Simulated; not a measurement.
# Mg_Si (site 1) in CaMg3Si4O12 (C2), charge 0, part 2 of 2

Wanted: the geometry of Mg_Si (site 1) at charge 0 in CaMg3Si4O12 (C2), and the states that it brings. We take a cell of 80 host atoms with 1 Si taken out and 1 Mg put in.

Plane-wave PAW DFT, PBEsol; relaxation and single points of a defect supercell.

So far: Starting point; Relaxation, PBEsol.

### Step 2. Relaxation, PBEsol (continued)

Level of this step: plane-wave PAW DFT, PBEsol; relaxation of all atoms of a defect supercell.

Relaxation path:

```csv
step,energy less that of the first step (eV),largest force component (eV/Å)
1,0.0000,9.2104
2,-2.8080,4.9697
3,-4.6105,1.0669
4,-4.8359,0.3355
5,-4.8836,0.2040
6,-4.9066,0.2329
7,-4.9355,0.1001
8,-4.9184,0.2410
9,-4.9522,0.0442
10,-4.9532,0.0937
11,-4.9548,0.0336
12,-4.9553,0.0094
```

Relaxation step 8 was tried and not accepted.

The atoms that moved most (Å, from the sites as typed, ahead of the random displacement, the mean shift of all atoms taken out):

```csv
atom,dx,dy,dz,length
O75,-0.241,-0.141,0.435,0.517
O70,-0.118,0.331,0.341,0.490
O71,-0.242,0.387,0.024,0.457
Mg15,0.193,-0.106,-0.155,0.269
Mg27,-0.085,0.168,0.138,0.234
Mg14,0.142,-0.103,-0.143,0.226
O74,-0.078,-0.081,0.192,0.222
Si23,-0.114,-0.002,0.184,0.217
```

The largest force component ends at 0.0094 eV/Å, within the tolerance of 0.02 eV/Å. The energy fell by 4.96 eV, counted from the randomly displaced start.

Neighbours of Mg27 at the end:

```csv
atom,distance (Å)
O43,1.865
O59,1.903
O75,1.907
O71,1.931
Si23,3.033
Si22,3.119
Ca1,3.147
Mg7,3.197
Mg12,3.251
```

### Step 3. Levels and charges at this geometry

Defect states can disperse in a cell of this size, so the energy is taken again at a 2×2×2 shifted mesh, on the relaxed structure. This run also reports how far each state near the gap is spread.

The sampling is now a 2×2×2 shifted mesh.

Contents of q0.point/input.yaml:

```yaml
crystal:
  checkpoint: "../q0.relax_smeared.run"
  host: checkpoint
basis:
  ecutwfc: 420
  xc_grid: 2
hamiltonian:
  xc: pbesol
kpoints:
  mp_grid: { grid: [2, 2, 2], shift: [0.5, 0.5, 0.5] }
scf:
  occupations: { method: fermi_dirac, width: 0.01 }
  max_iter: 100
output:
  forces: true
  eigenvalues: true
  charged_corrections:
    epsilon: [[2.95, 0.0, 0.03], [0.0, 2.96, 0.0], [0.03, 0.0, 3.03]]
    static_epsilon: [[8.32, 0.0, -0.49], [0.0, 8.02, 0.0], [-0.49, 0.0, 7.21]]
    defect_position: [0.603407, 0.407914, 0.302472]
  eigenstates: { localisation: true }
  populations: true
  band_densities: [{ bands: [v1, v1] }, { bands: [c1, c1] }]
  write_density: true
  write_potential: true
  volumetric_format: npy
checkpoint:
  read: "../q0.relax_smeared.run"
  write: "../q0.point.run"
  compress: false
  write_wavefunctions: false
  write_every: 100000
```

On the command line:

```
$ dft run input.yaml --threads 4 --pin off --max-ram 7536MiB --backend cpu --events-out ev --progress --plain --runs-dir out
```

Numbers of over 12 decimals in the logs are rounded to 6 here.

Output:

```text
[...]
crystal.checkpoint: the structure is that of <dir>, a `relax` run, at its step 12: its result, under pbesol at a charge of 0 e; 80 atoms read, 0 with a starting moment; crystal.structure_sha256 for this input is
[...]
Crystal: 80 atoms, lattice volume = 867.851 Å³
Basis set: ecut = 420 eV, 16945 PW (Γ), exchange–correlation on 144×144×180 points (8 copies of the dense FFT grid, shifted against one another)
Bands: 339, of which v1, the nominal top of the filled ones, is band 259 counted from 1 (258 counted from 0)
Symmetry: 1 space group operations
[...]
k-points: 4 of 8 (time reversal used)
[...]
Stability of the state it starts from, as read at its close in the unpolarized treatment: not read negative (Ritz values of 1 − χ₀K, real part plus size of imaginary part, from 1.1 to 1.2, by its mixing steps under no symmetry)
[...]
iter 1 solved again at ethr=2.60e-5 eV; its pass at ethr=3.10e-3 eV (dr2=1.35e-1 eV) is discarded
[...]
SCF iter  13: F=-68378.735032 eV  HF=-68378.735032 eV  |F-HF|=5.80e-8  |Δ(HF+E_count)|=   1.53e-8  Δρ=2.75e-6  dr2=6.65e-8  ethr=1.93e-11  ⟨swp⟩=12.0  Hψ=8583  notcnv=0
SCF 1 converged in 13 iterations: F = -68378.735032 eV  dr2 = 6.65e-8
[...]
SCF converged after 13 iterations
Free energy (F): -68378.735032 eV
[...]
Internal energy: -68378.714039 eV  (E = F + TS)
E sigma→0 (E₀):  -68378.724535 eV
Entropy (-TS):   -0.020992 eV (-0.262 meV/atom)
Fermi energy:    5.620939 eV
[...]
--- Forces (eV/Å), atoms counted from 1 ---
  atom   1  Ca    -0.01165669     0.00752148    -0.00640830
  atom   2  Ca     0.00848760     0.00494749     0.02515947
  [... 4 atoms left out ...]
  atom   7  Mg    -0.00994317    -0.02582164     0.00338073
  [... 5 atoms left out ...]
  atom  13  Mg     0.01673174     0.00893786    -0.00579775
  [... 8 atoms left out ...]
  atom  22  Si    -0.02661516     0.01577658    -0.01723101
  atom  23  Si    -0.05759334    -0.00194394    -0.02003334
  [... 3 atoms left out ...]
  atom  27  Mg    -0.01260920    -0.00480462     0.01349749
  [... 15 atoms left out ...]
  atom  43  O     -0.00017961     0.01829770     0.00907292
  [... 15 atoms left out ...]
  atom  59  O      0.00012408    -0.02351730    -0.00421198
  [... 11 atoms left out ...]
  atom  71  O      0.00331354    -0.00163852     0.00438820
  [... 3 atoms left out ...]
  atom  75  O      0.00256420     0.00763100     0.00571827
  [... 5 atoms left out ...]
  max |Σ_I F_I| component: 1.16e-4 eV/Å
--- Band table (eV) ---
[...]
[... further k-points left out ...]
--- Löwdin populations: 80 sites ---
  site symbol       q [e]
     0     Ca      8.2502
     1     Ca      8.2400
  [... 4 atoms left out ...]
     6     Mg      8.4068
  [... 5 atoms left out ...]
    12     Mg      8.3722
  [... 8 atoms left out ...]
    21     Si      2.4317
    22     Si      2.4266
  [... 3 atoms left out ...]
    26     Mg      8.4013
  [... 15 atoms left out ...]
    42      O      7.2772
  [... 15 atoms left out ...]
    58      O      6.9852
  [... 11 atoms left out ...]
    70      O      7.0163
  [... 3 atoms left out ...]
    74      O      6.9746
  [... 5 atoms left out ...]
  spilling = 0.011239 (of n_electrons = 518.000000)
--- Band densities, each state counted as filled ---
  window                                       electrons  max residual (eV)  cut levels
  bands: [v1, v1]                               2.000000             3.7e-9           0
  bands: [c1, c1]                               2.000000             2.8e-8           0
```

Elapsed: 99 s, on 4 threads of Arm Neoverse V2, shared host; peak memory 4.9 GiB.

The column dr2 measures how far the density is from self-consistency, as an energy; F and HF (Harris–Foulkes) agree once it is small.

Under PBEsol at a 2×2×2 shifted mesh the largest force component on this structure is 0.06 eV/Å.

From eigenstates.tsv, first k-point; energies on the run's zero. The participation number counts the atoms that a state is spread over, of 80; bands count from 0.

```csv
spin,band,energy (eV),occupation,participation,largest share on,share
both,253,5.473,2.00,18.4,O64,0.12
both,254,5.511,2.00,17.6,O55,0.11
both,255,5.533,2.00,15.0,O43,0.20
both,256,5.558,2.00,22.6,O57,0.10
both,257,5.586,1.94,17.0,O59,0.18
both,258,5.610,1.51,10.2,O59,0.27
both,259,5.645,0.16,7.9,O59,0.31
both,260,10.896,0.00,65.1,Mg16,0.04
both,261,12.144,0.00,41.7,Mg15,0.08
both,262,12.330,0.00,26.0,Mg16,0.12
both,263,12.586,0.00,33.6,Mg15,0.09
```

Löwdin populations of the atoms near the centre, and their excess over far atoms of the same element, which can also hold differences between inequivalent host sites (the log counts sites from 0):

```csv
atom,distance from the centre (Å),electrons,excess
Mg27,0.24,8.401,0.011
O59,1.73,6.985,0.042
O43,1.82,7.277,0.334
O71,1.96,7.016,0.073
O75,2.09,6.975,0.031
Ca1,3.00,8.250,0.010
Si22,3.08,2.432,0.036
Mg13,3.18,8.372,-0.018
```

Valence density in the ac plane at fractional y = 0.408, through the centre, with atoms of Mg and Si and O within 0.45 Å of it. It is the smooth field of the valence electrons, not physical close to the nuclei.

Ten steps, logarithmic in the rise over the least value, from '0' (0 e/Å³) to '9' (23 e/Å³), each cell a mean:
```
32111356531000110001354310123
12111123321001121100122210001
00111111100000122100000000000
00001111000000111111000000000
10000010000012321012221000122
54200000000025654212455311245
76410000000014675311356632235
45420001110001354310124532113
11110011111000111100000110000
00000001111001465100000000000
00001232100000377411221000011
11012466410000013212454210012
11112356631000000001355421001
01111234431000011000123320000
00122111110000001100000000000
00011110000000003551000000000
10000000000012214898300000122
53100000000124553577411001245
76310000000025775211112211146
44310011110002454210012321113
11100011111001222100001121000
00000000010002674100000000000
00001222100001577311211000011
21012455310000023112443100122
```
Columns run along a (10.3 Å), rows up along c (13.2 Å). Atoms in or near the plane, at fractional coordinates: Mg at (0.54, 0.05), Mg at (0.55, 0.54), Si at (0.15, 0.94), Mg at (0.63, 0.30), Si at (0.59, 0.81), O at (0.23, 0.02), O at (0.24, 0.50), O at (0.00, 0.24), O at (0.01, 0.74), O at (0.51, 0.23), O at (0.51, 0.73), O at (0.74, 0.52), O at (0.78, 0.70).

Electrostatic potential energy in the ac plane at fractional y = 0.408, through the centre, with atoms of Mg and Si and O within 0.45 Å of it. With pseudopotentials it is smooth inside the atoms' cores, unlike the true potential.

Ten even steps from '_' (-41 eV) to '@' (12 eV), each cell a mean:
```
%%%%##******==::--%%@@@@@@@@@@@@@@@@@@@@##==++%%@@@@@@@@%%
@@%%**::__..++####@@@@@@@@@@@@@@@@@@@@@@@@@@@@@@@@@@@@@@@@
@@@@%%++..__::**%%@@@@@@@@@@%%######%%@@@@@@@@@@@@@@@@@@@@
@@@@@@%%##****##%%@@@@@@@@@@##::__..==##@@@@@@@@@@@@@@@@@@
@@@@@@@@@@@@@@@@@@@@@@@@@@%%##--______--##@@@@@@@@@@@@@@@@
--##@@@@@@@@@@@@@@@@@@@@@@==::::--::..--++====##%%%%%%**--
__..**@@@@@@@@@@@@@@@@@@@@**..__::########--..::##%%%%##::
++==##@@@@%%%%%%@@@@@@@@@@@@##++++%%@@@@@@%%**++##@@@@%%%%
@@@@@@@@@@%%####%%%%@@@@@@%%####%%@@@@@@@@@@@@@@@@@@@@@@@@
@@@@@@@@@@@@%%%%%%%%@@@@%%##--..--##@@@@@@@@@@@@@@@@@@@@@@
@@@@@@@@@@@@%%%%@@@@@@@@@@%%++..__--##@@@@@@@@@@@@@@@@@@@@
@@@@%%%%@@**::::**@@@@@@@@@@%%##++**%%%%**==**%%@@@@@@@@@@
@@%%**++++**::__::##@@@@@@@@@@@@@@@@@@@@##==--**@@@@@@@@@@
@@%%**::__..++****%%@@@@@@@@@@@@@@@@@@@@@@@@%%%%@@@@@@@@@@
@@@@%%++::..==##@@@@@@@@@@@@@@@@%%%%@@@@@@@@@@@@@@@@@@@@@@
@@@@@@%%%%####%%@@@@@@@@@@@@@@%%++--==##%%@@@@@@@@@@@@@@@@
@@@@@@@@@@@@@@@@@@@@@@@@@@@@@@%%==______**%%@@@@@@@@@@@@@@
==##@@@@@@@@@@@@@@@@@@@@%%==--++##++..__==%%@@@@@@@@@@**::
__::##@@@@@@@@@@@@@@@@@@@@==____==%%%%####%%@@@@@@@@@@**::
++++%%@@%%%%%%%%@@@@@@@@@@@@**==++%%@@@@@@@@@@@@@@@@@@@@%%
@@@@@@@@@@%%##%%%%@@@@@@%%######%%@@@@@@@@@@@@@@@@@@@@@@@@
@@@@@@@@@@@@%%%%%%@@@@@@%%**....==##@@@@@@@@@@@@@@@@@@@@@@
@@@@@@@@@@@@%%@@@@@@@@@@@@##--____++%%@@@@@@@@@@@@@@@@@@@@
@@@@@@@@@@**--==##@@@@@@@@@@%%**++**%%%%**++##@@@@@@@@@@@@
```
Columns run along a (10.3 Å; values clipped at the 3rd and 97th percentile), rows up along c (13.2 Å). Atoms in or near the plane, at fractional coordinates: Mg at (0.54, 0.05), Mg at (0.55, 0.54), Si at (0.15, 0.94), Mg at (0.63, 0.30), Si at (0.59, 0.81), O at (0.23, 0.02), O at (0.24, 0.50), O at (0.00, 0.24), O at (0.01, 0.74), O at (0.51, 0.23), O at (0.51, 0.73), O at (0.74, 0.52), O at (0.78, 0.70).

### Step 4. What came out

| Property | Result |
| --- | --- |
| charge | 0 |
| total moment | none, the run has no spin polarisation |
| energy over the lowest state of this charge, uncorrected | 0.31 eV |
| energy gained in the first finished relaxation of this state as set up | 4.96 eV, from the randomly displaced start |
| largest displacement from the ideal sites | 0.52 Å |
| neighbours of Mg27 | O 1.86, O 1.90, O 1.91, O 1.93, Si 3.03, Si 3.12, Ca 3.15 Å |
| move of Mg27 off its site | 0.23 Å |
| states at the filling edge | filled in part |

**Reading.** At charge 0 the cell relaxes by 4.96 eV from its start (a figure that depends in part on that start) in its first finished relaxation; after the last one (PBEsol) atoms stand up to 0.52 Å from the ideal sites. Another run of this charge, with another spin or start, lies 0.31 eV lower under PBEsol at a 2×2×2 shifted mesh, so this is not the ground state. The energy fell by 4.955 eV from the randomly displaced start; against the sites as typed, O75 ends farthest off, by 0.52 Å, once the mean shift is taken out. Under PBEsol at a 2×2×2 shifted mesh, some levels at the filling edge are filled in part, under a smearing of 0.01 eV. Fixed occupations did not converge here, and a width of 0.01 eV did. What this leaves open: PBEsol makes the gap too small and tends to spread out bound carriers.

[Logs are printed without paths, hosts, clocks, repeated set-up lines and the standing remarks that a program may print on its own settings, such as how far it seeks lower states.]

[Hosts, paths, dates, database ids (printed as entryN), source tags and the programs' standing remarks are cut or masked in the printed files.]

[A defect's name tells the site on which it was built; relaxed atoms can leave that site.]

[For some hosts the program warned that the k-mesh of the response run may be too coarse for force constants and the static dielectric constant; such warnings are not shown here.]
